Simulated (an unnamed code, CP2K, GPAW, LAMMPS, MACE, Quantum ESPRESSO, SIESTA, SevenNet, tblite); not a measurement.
# Codes compared on ionic liquid ethylpyridinium dicyanamide with Li salt at 400 K (98 atoms)

Wanted: errors of other methods on ionic liquid ethylpyridinium dicyanamide with Li salt at 400 K (98 atoms). A plane-wave run serves as the reference.

Program: Quantum ESPRESSO 7.5. Level of theory: Kohn-Sham DFT, PBE, SSSP efficiency 1.3.0 pseudopotentials, plane waves. Results are calculated unless marked as measured.

### 1. Starting point

The cell holds 98 atoms: 38 C, 19 N, 40 H and 1 Li. Cell: a = 10.520 Å, b = 10.520 Å, c = 10.520 Å, α = 90.0°, β = 90.0°, γ = 90.0°. 4 ethylpyridinium, 5 dicyanamide, 1 Li+ placed at random, at 1.1 g/cm³; overlaps pushed apart, then 10 ps at 700 K with Joung-Cheatham ions (J. Phys. Chem. B 112, 9020 (2008)); MMFF94 bonds, angles, torsions, charges and radii (Halgren, J. Comput. Chem. 17, 490 (1996)) in harmonic and 12-6 forms; charges of ions scaled by 0.8. Snapshot after 30 ps at 400 K and fixed volume.

### 2. The reference run

The input, pw.in:

```
&control
  calculation = 'scf'
  pseudo_dir = './pseudo'
  outdir = './tmp'
  disk_io = 'none'
  tprnfor = .true.
  tstress = .true.
/
&system
  ibrav = 0
  nat = 98
  ntyp = 4
  ecutwfc = 60
  ecutrho = 480
  nosym = .true.
  occupations = 'smearing'
  smearing = 'fd'
  degauss = 0.003675
/
&electrons
  conv_thr = 4.9e-07
  electron_maxstep = 100
  mixing_beta = 0.4
  mixing_mode = 'plain'
  diagonalization = 'david'
/
ATOMIC_SPECIES
C 12.011 C.upf
N 14.007 N.upf
H 1.008 H.upf
Li 6.940 Li.upf
CELL_PARAMETERS angstrom
10.51987 0.00000 0.00000
0.00000 10.51987 0.00000
0.00000 0.00000 10.51987
ATOMIC_POSITIONS crystal
C 0.48108 0.82770 0.88190
C 0.41822 0.86185 0.00015
N 0.29046 0.90593 0.95593
C 0.18525 0.83410 0.97961
C 0.06363 0.85992 0.94317
C 0.04647 0.96711 0.86640
C 0.15774 0.02770 0.82950
C 0.27318 0.00698 0.88336
H 0.42768 0.76785 0.81654
H 0.51546 0.91542 0.84029
H 0.54236 0.75070 0.89621
H 0.41584 0.78611 0.07034
[... 82 atom lines left out ...]
N 0.74129 0.07366 0.03428
C 0.66945 0.11425 0.92374
N 0.61305 0.14973 0.83736
Li 0.64310 0.04636 0.66996
K_POINTS gamma
```

On the command line:

```
$ OMP_NUM_THREADS=1 mpirun -np 2 pw.x -in pw.in > output.txt
```

The log of the run:

```text
Program PWSCF
     gamma-point specific algorithms are used
     Parallelization info
     sticks:   dense  smooth     PW     G-vecs:    dense   smooth      PW
     Min        7547    3765    942               697489   246523   30778
     Max        7550    3768    943               697490   246524   30787
     Sum       15097    7533   1885              1394979   493047   61565
     bravais-lattice index     =            0
     lattice parameter (alat)  =      19.8797  a.u.
     unit-cell volume          =    7856.4748 (a.u.)^3
     number of atoms/cell      =           98
     number of atomic types    =            4
     number of electrons       =       290.00
     number of Kohn-Sham states=          174
     kinetic-energy cutoff     =      60.0000  Ry
[... lines left out ...]
     scf convergence threshold =      4.9E-07
[... lines left out ...]
     number of k points=     1  Fermi-Dirac smearing, width (Ry)=  0.0037
[... lines left out ...]
     total energy              =   -1143.63622627 Ry
[... lines left out ...]
     total energy              =   -1144.25303411 Ry
[... lines left out ...]
     total energy              =   -1144.47530804 Ry
[... lines left out ...]
     total energy              =   -1144.58008322 Ry
[... lines left out ...]
     total energy              =   -1144.58008372 Ry
[... lines left out ...]
   -17.5153 -17.3009 -17.2279 -17.0663 -16.8581 -16.7514 -16.6733 -16.5811
   -16.5007 -16.4475 -16.1141 -15.5489 -15.5166 -15.5046 -15.3494 -15.2285
[...]
3.1821   3.8785   4.2272   4.3034   4.4647   4.7661   5.0111   5.0590
     5.1366   5.1669   5.2436   5.3658   5.4113   5.4693   5.5488   5.5568
     5.6669   5.7213   5.8200   5.8837   5.9426   5.9906
     the Fermi energy is     1.1523 ev
!    total energy              =   -1144.58008395 Ry
     estimated scf accuracy    <       0.00000023 Ry
     smearing contrib. (-TS)   =      -0.00000001 Ry
     internal energy E=F+TS    =   -1144.58008394 Ry
     The total energy is F=E-TS. E is the sum of the following terms:
     one-electron contribution =    -798.85419892 Ry
     hartree contribution      =     488.41942223 Ry
     xc contribution           =    -308.68252454 Ry
     ewald contribution        =    -291.00530235 Ry
     one-center paw contrib.   =    -234.45748036 Ry
     convergence has been achieved in  12 iterations
     Forces acting on atoms (cartesian axes, Ry/au):
     atom    1 type  1   force =     0.00713764   -0.02819121   -0.05402922
     atom    2 type  1   force =    -0.04817605    0.00530831   -0.00379363
     atom    3 type  2   force =    -0.07194976   -0.05223535    0.06427298
[...]
atom   97 type  2   force =    -0.06797472    0.04999720   -0.10861373
     atom   98 type  4   force =     0.00035541    0.01825072   -0.00602634
     Total force =     1.146728     Total SCF correction =     0.000708
     Computing stress (Cartesian axis) and pressure
          total   stress  (Ry/bohr**3)                   (kbar)     P=        7.28
  -0.00001303   0.00000226  -0.00006352           -1.92        0.33       -9.34
   0.00000226   0.00009802  -0.00001103            0.33       14.42       -1.62
  -0.00006352  -0.00001103   0.00006350           -9.34       -1.62        9.34
     Message from routine punch:
     Nothing written, as per user request (disk_io='none')
```

The job ended after 2.5 min (2 MPI ranks of Arm Neoverse V2, shared host; peak memory 2.3 GiB; 5.1 min of CPU time).

Banners, paths, timers and routine set-up lines are dropped from the logs unmarked, and long logs keep their key lines alone; longer cuts are marked.

Numbers from this run:

```
r.m.s. force component                           : 1.72 eV/Å
longest force                                    : 9.914 eV/Å
pressure                                         : 0.728 GPa
gap (highest filled to lowest empty level) : 1.791 eV
```

### 3. Structure statistics

g(r), total and by pair (bins of 0.2 Å):

| r (Å) | total | H-H | H-C | H-N | H-Li | C-C | C-N |
| --- | --- | --- | --- | --- | --- | --- | --- |
| 1.00 | 2.47 | 0.00 | 7.80 | 0.00 | 0.00 | 0.00 | 0.00 |
| 1.20 | 1.60 | 0.00 | 2.61 | 0.00 | 0.00 | 0.00 | 5.17 |
| 1.40 | 1.83 | 0.27 | 0.00 | 0.00 | 0.00 | 6.01 | 5.88 |
| 1.60 | 0.24 | 0.21 | 0.00 | 0.00 | 0.00 | 0.55 | 0.81 |
| 1.80 | 0.40 | 2.40 | 0.00 | 0.00 | 0.00 | 0.00 | 0.00 |
| 2.00 | 0.60 | 0.30 | 0.93 | 1.18 | 0.00 | 0.00 | 0.00 |
| 2.20 | 1.25 | 1.29 | 2.52 | 1.05 | 0.00 | 0.38 | 0.00 |
| 2.40 | 1.01 | 1.50 | 0.20 | 0.41 | 0.00 | 2.81 | 1.38 |
| 2.60 | 1.05 | 2.10 | 0.72 | 1.52 | 1.68 | 0.38 | 0.09 |
| 2.80 | 0.73 | 0.44 | 0.71 | 1.41 | 0.00 | 0.49 | 0.49 |
| 3.00 | 0.59 | 0.51 | 0.84 | 1.14 | 0.00 | 0.22 | 0.14 |
| 3.20 | 0.92 | 1.13 | 1.00 | 1.54 | 1.11 | 0.30 | 0.63 |
| 3.40 | 1.20 | 0.80 | 1.62 | 1.37 | 0.00 | 0.77 | 1.22 |
| 3.60 | 0.84 | 0.62 | 0.68 | 0.85 | 1.74 | 1.13 | 0.99 |
| 3.80 | 1.16 | 1.04 | 1.44 | 0.88 | 0.83 | 1.11 | 1.20 |
| 4.00 | 1.06 | 0.80 | 1.04 | 0.88 | 1.41 | 1.16 | 1.52 |
| 4.20 | 1.06 | 1.05 | 0.84 | 1.00 | 1.31 | 1.39 | 1.35 |
| 4.40 | 1.00 | 0.72 | 1.04 | 0.79 | 0.58 | 1.23 | 1.03 |
| 4.60 | 0.93 | 0.83 | 1.04 | 0.90 | 1.69 | 0.88 | 1.00 |
| 4.80 | 0.99 | 1.09 | 0.86 | 1.17 | 1.01 | 0.95 | 1.00 |
| 5.00 | 1.03 | 1.04 | 0.95 | 1.08 | 1.36 | 1.19 | 1.00 |
| 5.20 | 1.09 | 0.92 | 1.00 | 1.40 | 0.86 | 1.07 | 1.08 |

Bonds by pair of elements; cutoffs follow the first minimum of g(r), held within bounds set by covalent radii, and pairs that aren't listed don't count as bonded:

| pair A-B | cutoff (Å) | bonds | mean length (Å) | spread (Å) | shortest (Å) | B about A | A about B |
| --- | --- | --- | --- | --- | --- | --- | --- |
| H-C | 1.34 | 40 | 1.09 | 0.033 | 1.04 | 1 | 1.05 |
| C-C | 1.85 | 20 | 1.40 | 0.056 | 1.34 | 1.05 | 1.05 |
| C-N | 1.62 | 32 | 1.34 | 0.136 | 1.13 | 0.842 | 1.68 |
| C-Li | 2.71 | 2 | 2.62 | 0.084 | 2.54 | 0.053 | 2 |
| N-Li | 2.52 | 4 | 2.09 | 0.013 | 2.08 | 0.211 | 4 |

How many atoms have how many bonded neighbours:

| element | mean | 1 | 2 | 3 | 4 | 6 |
| --- | --- | --- | --- | --- | --- | --- |
| C | 3 | 0 | 8 | 22 | 8 | 0 |
| H | 1 | 40 | 0 | 0 | 0 | 0 |
| Li | 6 | 0 | 0 | 0 | 0 | 1 |
| N | 1.90 | 6 | 9 | 4 | 0 | 0 |

Rings of the network by King's shortest-path rule, up to 12 atoms, one path for each pair of neighbours; H, halogens, alkali and alkaline-earth atoms are left out, and the last column divides by all other atoms, bonded or not:

| ring size (atoms) | rings | per network atom |
| --- | --- | --- |
| 6 | 4 | 0.07 |

### 4. The other programs

The programs:
- CP2K 2026.2: Gaussian basis with GTH pseudopotentials and a plane-wave density; labels give functional, basis (MOLOPT sets; SR short-range, UZH the newer set with its own potentials), grid cutoff/relative cutoff and solver (OT: orbital transformation; TRS4, TC2, SIGN: linear-scaling purification with its sparsity filter), or its built-in tight binding.
- GPAW 26.7.0: PAW with atomic orbitals (LCAO), plane waves or a real-space grid of spacing h.
- MACE: machine-learned potential, published weights.
- Quantum ESPRESSO 7.5: plane waves; labels (QE) give functional, pseudopotential set and cutoffs of waves/density.
- SIESTA 5.4.2: numerical atomic orbitals, whose automatically made sets are far from complete, with PseudoDojo norm-conserving potentials that we converted to its format (checked against plane waves on the same files for H, C, O, Si, Ge and Ca alone); labels give functional, basis size, energy shift and mesh cutoff.
- SevenNet: machine-learned potential, published weights.
- tblite 0.8.0: extended tight binding, driven from Python.

All use the same cell and atoms; the electronic-structure runs use the same k-mesh, and an electronic temperature of 580 K (0.05 eV) where levels are smeared.

Differences are against the plane-wave reference, forces as r.m.s. over components; share is that over the reference's r.m.s. force, slope the least-squares factor from reference forces to these. Total energies of different programs have different zeros and aren't compared.

| run | Δ force, r.m.s. (meV/Å) | share (%) | slope | Δ pressure (GPa) | Δ gap (eV) | cores | CPU time | memory (GiB) |
| --- | --- | --- | --- | --- | --- | --- | --- | --- |
| reference | - | - | - | - | - | 2 | 5.1 min | 2.3 |
| CP2K PBE, DZVP-MOLOPT-SR, 210/50 Ry, diagonalisation (coarse) | 144 | 8.39 | 1.055 | 0.629 | -0.129 | 2 | - | - |
| CP2K PBE, DZVP-MOLOPT-SR, 600/50 Ry, diagonalisation | 137 | 7.96 | 1.053 | 0.594 | -0.129 | 2 | - | - |
| CP2K PBE, SZV-MOLOPT-SR, 600/50 Ry, diagonalisation (coarse) | 1972 | 115 | 1.752 | 8.47 | - | 1 | - | - |
| CP2K PBE, TZV2P-MOLOPT (SR for Li), 600/50 Ry, diagonalisation | 40.4 | 2.35 | 0.988 | 0.210 | -0.0143 | 4 | - | - |
| CP2K PBE, TZVP-UZH, 600/50 Ry, diagonalisation | 70.8 | 4.12 | 1.011 | 0.700 | -0.0337 | 4 | - | - |
| GPAW PBE, LCAO dzp, h 0.18 Å | 576 | 33.5 | 1.193 | - | -0.217 | 2 | - | - |
| GPAW PBE, LCAO sz(dzp), h 0.18 Å (coarse) | 3034 | 176 | 1.857 | - | -1.42 | 1 | - | - |
| GPAW PBE, LCAO szp(dzp), h 0.18 Å (coarse) | 1463 | 85.1 | 1.276 | - | -1.33 | 1 | - | - |
| MACE MP-0b3 medium potential | 181 | 10.5 | 0.994 | 0.145 | - | 1 | - | - |
| QE PBE+D3(BJ), sssp-1.3.0-efficiency, 60/480 Ry | 12.3 | 0.716 | 1.000 | -0.85 | 0 | 2 | 5.1 min | 2.3 |
| QE PBE, sssp-1.3.0-efficiency, 35/280 Ry (coarse) | 56.7 | 3.30 | 1.022 | -1.69 | 0.0032 | 2 | 2.2 min | 1.1 |
| SIESTA PBE, DZ, shift 0.01 Ry, mesh 500 Ry (coarse) | 910 | 52.9 | 1.308 | 4.78 | -0.356 | 2 | - | - |
| SIESTA PBE, DZP, shift 0.01 Ry, mesh 500 Ry | 844 | 49.1 | 1.279 | 4.36 | -0.0725 | 2 | - | - |
| SIESTA PBE, DZP, shift 0.01 Ry, mesh 700 Ry | 844 | 49.1 | 1.279 | 4.36 | -0.0725 | 4 | - | - |
| SIESTA PBE, TZP, shift 0.01 Ry, mesh 500 Ry | 788 | 45.8 | 1.253 | 4.12 | -0.0821 | 4 | - | - |
| SevenNet 0 potential | 202 | 11.7 | 1.030 | 0.394 | - | 1 | - | - |
| SevenNet l3i5 potential | 184 | 10.7 | 1.041 | 0.567 | - | 1 | - | - |
| tblite GFN1-xTB | 498 | 29.0 | 0.840 | -3.89 | - | 1 | - | - |

Rows marked coarse were listed beforehand as settings not expected to be converged; some can still land near the reference.

CPU time is summed over cores on a shared host, where runs went side by side, so it is rough. Memory under MPI is the largest rank's times the ranks.

Left out of this page: tblite IPEA1-xTB (killed or ended with an error).

Runs without a result: CP2K GFN1-xTB, diagonalisation (not converged, the SCF not settling); CP2K PBE, SZV-MOLOPT-SR, 600/50 Ry, TRS4 filter 1e-04, SCF 1e-05 (not converged, the SCF not settling); CP2K PBE, SZV-MOLOPT-SR, 600/50 Ry, TRS4 filter 1e-05, SCF 1e-06 (not converged, the SCF not settling); CP2K PBE, SZV-MOLOPT-SR, 600/50 Ry, TRS4 filter 1e-07, SCF 1e-07 (not converged, the SCF not settling).

Mean charges by element (e), by run and scheme:

| run | scheme | C | N | H | Li |
| --- | --- | --- | --- | --- | --- |
| CP2K PBE, DZVP-MOLOPT-SR, 600/50 Ry, diagonalisation | Mulliken | +0.06 | -0.31 | +0.08 | +0.39 |
| CP2K PBE, TZV2P-MOLOPT (SR for Li), 600/50 Ry, diagonalisation | Mulliken | +0.02 | -0.29 | +0.10 | +0.82 |
| CP2K PBE, TZVP-UZH, 600/50 Ry, diagonalisation | Mulliken | +0.06 | -0.37 | +0.10 | +0.59 |
| SIESTA PBE, DZP, shift 0.01 Ry, mesh 500 Ry | Hirshfeld | +0.03 | -0.14 | +0.04 | +0.07 |
| SIESTA PBE, DZP, shift 0.01 Ry, mesh 700 Ry | Hirshfeld | +0.03 | -0.14 | +0.04 | +0.07 |
| SIESTA PBE, TZP, shift 0.01 Ry, mesh 500 Ry | Hirshfeld | +0.03 | -0.15 | +0.04 | +0.07 |
| tblite GFN1-xTB | Mulliken | +0.11 | -0.38 | +0.07 | +0.37 |

Within one program, basis, potentials and functional, energies share a zero. Each run against its twin at the usual cutoff or grid and solver:

| run | twin | Δ energy (meV/atom) | Δ force, r.m.s. (meV/Å) | CPU time over the twin's |
| --- | --- | --- | --- | --- |
| CP2K PBE, DZVP-MOLOPT-SR, 210/50 Ry, diagonalisation | DZVP-MOLOPT-SR, 600/50 Ry, diagonalisation | -0.748 | 48.3 | - |
| QE PBE, sssp-1.3.0-efficiency, 35/280 Ry | sssp-1.3.0-efficiency, 60/480 Ry | 25.6 | 56.7 | 0.42 |
| SIESTA PBE, DZP, shift 0.01 Ry, mesh 700 Ry | DZP, shift 0.01 Ry, mesh 500 Ry | -0.0042 | 0.454 | - |

### 5. Outcome

```
reference r.m.s. force component                       : 1.72 eV/Å
nearest in forces                                      : QE PBE+D3(BJ), sssp-1.3.0-efficiency, 60/480 Ry, 0.72 %
farthest in forces                                     : GPAW PBE, LCAO sz(dzp), h 0.18 Å (coarse), 176 %
```

The PBE runs in local orbitals, coarse settings apart, differ by 2.3 % (CP2K PBE, TZV2P-MOLOPT (SR for Li), 600/50 Ry, diagonalisation) to 49 % (SIESTA PBE, DZP, shift 0.01 Ry, mesh 700 Ry); basis, grid and potentials can all enter. Tight binding differs by 29 % (tblite GFN1-xTB); it is another model, with fitted parameters of its own, and the xTB methods hold dispersion. Machine-learned potentials differ by 11 % (MACE MP-0b3 medium potential) to 12 % (SevenNet 0 potential); they were trained on other programs' data. In the reference's own program, potentials and cutoffs, a change of model alone moves forces by 0.72 % (QE PBE+D3(BJ), sssp-1.3.0-efficiency, 60/480 Ry). Runs with settings chosen to be coarse differ by 3.3 % (QE PBE, sssp-1.3.0-efficiency, 35/280 Ry) to 176 % (GPAW PBE, LCAO sz(dzp), h 0.18 Å), their programs' other errors included. QE PBE, sssp-1.3.0-efficiency, 35/280 Ry comes at 3.3 % in 2.2 min against 5.1 min; its pressure misses by -1.7 GPa. GPAW PBE, LCAO dzp, h 0.18 Å stiffens the forces by a factor of 1.19 while following their directions (correlation 0.975). At the same functional, gaps differ from the reference's 1.79 eV by between -1.42 and +0.00 eV. In pressure, CP2K PBE, SZV-MOLOPT-SR, 600/50 Ry, diagonalisation misses by +8.5 GPa, at the same functional. Charges hang on model, scheme and program or settings: among these rows the mean for Li runs from +0.07 to +0.82 e. In the reference: filled and empty levels are parted by 1.79 eV (on the run's k-points); a semilocal functional tends to put such gaps too low. In a disordered cell it changes from sample to sample and from frame to frame. In the reference: By these cutoffs 58 % of C atoms have 3, all H atoms have 1, all Li atoms have 6 and 47 % of N atoms have 2 bonded neighbours. Periodic xTB results under one method name differ between programs and library versions. The potentials hold different valence shells: 290 electrons in the reference, 288 in GPAW; this bears on differences. The reference's pressure holds the uncorrected Pulay stress of its 60 Ry basis, so small pressure differences, and their order, may be the reference's own error. Machine-learned potentials mimic data converged in k, so the reference's own k-point error enters their differences. The network of contacts between molecules at the start is that of the classical potential that made the cell, and needn't be the one that DFT or experiment would give. The reference's PBE has no dispersion term, which matters for the binding between molecules or layers. The density was typed from a rule of thumb and may lie off the real one at this temperature. The electronic-structure runs sample only Γ, in a cell whose shortest periodic width is 11 Å.

[Also dropped from logs without a mark: logging warnings of Python, and SIESTA's first energy breakdown and zero terms.]

[Logs are printed without paths, hosts, clocks, repeated set-up lines and the standing remarks that a program may print on its own settings, such as how far it seeks lower states.]

[Hosts, paths, dates, database ids (printed as entryN), source tags and the programs' standing remarks are cut or masked in the printed files.]

[The MMFF94 radii named for the starting cell were scaled by 0.96; in molecules described by MMFF94, hydrogen bound to N, O or S took a small fixed 12-6 site in their place.]
